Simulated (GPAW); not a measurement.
An input for GPAW 26.7.0 (Tellurium (P3_121, 3 atoms a cell)):

```python
import json
import numpy as np
from gpaw.mpi import world
from gpaw import GPAW

path = [[0.000000, 0.000000, 0.000000],
    [0.062500, 0.000000, 0.000000],
    [0.125000, 0.000000, 0.000000],
    [0.187500, 0.000000, 0.000000],
    [0.250000, 0.000000, 0.000000],
    [0.312500, 0.000000, 0.000000],
    [0.375000, 0.000000, 0.000000],
    [0.437500, 0.000000, 0.000000],
    [0.500000, 0.000000, 0.000000],
    [0.479167, 0.041667, 0.000000],
    [0.458333, 0.083333, 0.000000],
    [0.437500, 0.125000, 0.000000],
    [0.416667, 0.166667, 0.000000],
    [0.395833, 0.208333, 0.000000],
    [0.375000, 0.250000, 0.000000],
    [0.354167, 0.291667, 0.000000],
    [0.333333, 0.333333, 0.000000],
    [0.291667, 0.291667, 0.000000],
    [0.250000, 0.250000, 0.000000],
    [0.208333, 0.208333, 0.000000],
    [0.166667, 0.166667, 0.000000],
    [0.125000, 0.125000, 0.000000],
    [0.083333, 0.083333, 0.000000],
    [0.041667, 0.041667, 0.000000],
    [0.000000, 0.000000, 0.000000],
    [0.000000, 0.000000, 0.062500],
    [0.000000, 0.000000, 0.125000],
    [0.000000, 0.000000, 0.187500],
    [0.000000, 0.000000, 0.250000],
    [0.000000, 0.000000, 0.312500],
    [0.000000, 0.000000, 0.375000],
    [0.000000, 0.000000, 0.437500],
    [0.000000, 0.000000, 0.500000],
    [0.062500, 0.000000, 0.500000],
    [0.125000, 0.000000, 0.500000],
    [0.187500, 0.000000, 0.500000],
    [0.250000, 0.000000, 0.500000],
    [0.312500, 0.000000, 0.500000],
    [0.375000, 0.000000, 0.500000],
    [0.437500, 0.000000, 0.500000],
    [0.500000, 0.000000, 0.500000],
    [0.479167, 0.041667, 0.500000],
    [0.458333, 0.083333, 0.500000],
    [0.437500, 0.125000, 0.500000],
    [0.416667, 0.166667, 0.500000],
    [0.395833, 0.208333, 0.500000],
    [0.375000, 0.250000, 0.500000],
    [0.354167, 0.291667, 0.500000],
    [0.333333, 0.333333, 0.500000],
    [0.291667, 0.291667, 0.500000],
    [0.250000, 0.250000, 0.500000],
    [0.208333, 0.208333, 0.500000],
    [0.166667, 0.166667, 0.500000],
    [0.125000, 0.125000, 0.500000],
    [0.083333, 0.083333, 0.500000],
    [0.041667, 0.041667, 0.500000],
    [0.000000, 0.000000, 0.500000],
    [0.500000, 0.000000, 0.500000],
    [0.500000, 0.000000, 0.437500],
    [0.500000, 0.000000, 0.375000],
    [0.500000, 0.000000, 0.312500],
    [0.500000, 0.000000, 0.250000],
    [0.500000, 0.000000, 0.187500],
    [0.500000, 0.000000, 0.125000],
    [0.500000, 0.000000, 0.062500],
    [0.500000, 0.000000, 0.000000],
    [0.333333, 0.333333, 0.500000],
    [0.333333, 0.333333, 0.437500],
    [0.333333, 0.333333, 0.375000],
    [0.333333, 0.333333, 0.312500],
    [0.333333, 0.333333, 0.250000],
    [0.333333, 0.333333, 0.187500],
    [0.333333, 0.333333, 0.125000],
    [0.333333, 0.333333, 0.062500],
    [0.333333, 0.333333, 0.000000]]
calc = GPAW('gs.gpw').fixed_density(kpts=path,
    symmetry='off',
    nbands=19,
    convergence={'bands': 15},
    txt='bands.txt')
res = {}
kpts = calc.get_ibz_k_points()
res['kpts'] = kpts
res['eigenvalues'] = [calc.get_eigenvalues(kpt=k) for k in range(len(kpts))]
res['n_electrons'] = calc.get_number_of_electrons()

if world.rank == 0:
    with open('result.json', 'w') as f:
        json.dump(res, f, default=lambda x: x.tolist())
```

The database entry behind the starting cell differs from later determinations by our own check (inner coordinate of an old entry), so it need not match the best structure at ambient conditions.

```sh
mpirun -n 4 gpaw python run.py
```

Question: Estimate wall time and host memory on 4 MPI ranks of Intel Xeon Platinum 8259CL at 2.50GHz (Skylake/Cascade Lake), shared host.

It took 24 s; on shared hardware allow 12 s to 47 s. Peak host memory was 0.76 GiB.

[Paths, hosts, dates, memory and timing lines, banners, echoed tables and standing remarks are left out of the program output.]

[Logs are printed without paths, hosts, clocks, repeated set-up lines and the standing remarks that a program may print on its own settings, such as how far it seeks lower states.]

[Runs of the session that timed out or met a known fault of the program may be left out.]

[Hosts, paths, dates, database ids (printed as entryN), source tags and the programs' standing remarks are cut or masked in the printed files.]
